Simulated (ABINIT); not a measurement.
CaH2O2 (C2), treated twice.

Symmetry: C2, No. 5, monoclinic system. Conventional cell: a = 6.317 Å, b = 3.591 Å, c = 5.011 Å, α = 90.00°, β = 97.25°, γ = 90.00°. Nearest to Ca lie 6 O at 2.38 to 2.39 Å. Nearest to H lie 1 O at 0.98 Å. Nearest to O lie 2 H at 0.98 to 2.33 Å and 3 Ca at 2.38 to 2.39 Å. Farther neighbours and most contacts between anions are not listed.

```xyz
5
Lattice="3.1585 -1.7957 0.0000 3.1585 1.7957 0.0000 -0.6326 0.0000 4.9711" Properties=species:S:1:pos:R:3 pbc="T T T"
Ca    3.1585   -1.5983    0.0000
H     1.4558    0.5099    2.9005
H     4.2286    0.5099    2.0706
O     1.4565    0.1925    3.8263
O     4.2279    0.1925    1.1448
```

The cell and positions are those that the Materials Project relaxed with its own functionals (PBE, PBE+U or r2SCAN), kept fixed.

The first (ABINIT, G0W0 on LDA, norm-conserving files, 4×4×2 mesh, 49 bands, screening to 106.1 eV, Godby-Needs plasmon pole) moved the gap on the mesh from 3.93 eV to 6.56 eV.

Question: What gap does the second give (ABINIT, evGW0 on LDA, norm-conserving files, 4×4×2 mesh, 49 bands, screening to 106.1 eV, Godby-Needs plasmon pole, carried to self-consistency)?

6.96 eV, that is +0.40 eV from the first. Updating the levels in G widens the gap a little.

The 4×4×2 mesh is coarse for this cell, which bears on the long-range parts of exchange and screening.

Wall times in the study that this comes from, which may hold more runs than are used here (ABINIT, LDA, CaH2O2, 5 atoms, cutoff 36 Ha), all on 4 MPI ranks of Arm Neoverse V1, shared host:

| run | k-mesh | bands | screening cutoff | frequencies | runs | wall time |
| --- | --- | --- | --- | --- | --- | --- |
| SCF | 6×6×4 | – | – | – | 1 | 38 s |
| states at fixed density | 4×4×2 | 53 | – | – | 1 | 19 s |
| screening | 4×4×2 | 49 | 3.9 Ha | plasmon pole | 1 | 19 s |
| G0W0 self-energy | 4×4×2 | 49 | 3.9 Ha | plasmon pole | 1 | 4.5 s |
| evGW0 self-energy, one cycle | 4×4×2 | 49 | 3.9 Ha | plasmon pole | 3 | 55 s each |

Each time is that of one step. Some steps read the files of earlier runs, which need not all be listed here.

[Paths, hosts, dates, memory and timing lines, banners, echoed tables and standing remarks are left out of the program output.]

[Logs are printed without paths, hosts, clocks, repeated set-up lines and the standing remarks that a program may print on its own settings, such as how far it seeks lower states.]

[Runs of the session that timed out or met a known fault of the program may be left out.]

[Hosts, paths, dates, database ids (printed as entryN), source tags and the programs' standing remarks are cut or masked in the printed files.]

[G0W0 gaps are taken among the corrected bands and points alone; a level outside them can change the order at an edge.]

[Where the unnamed code stands beside ABINIT at settings called matched, ABINIT's density can come from a denser mesh and the files from another edition; pairs whose starting gaps differed by over 0.03 eV were left out, so agreement reads better than it is.]
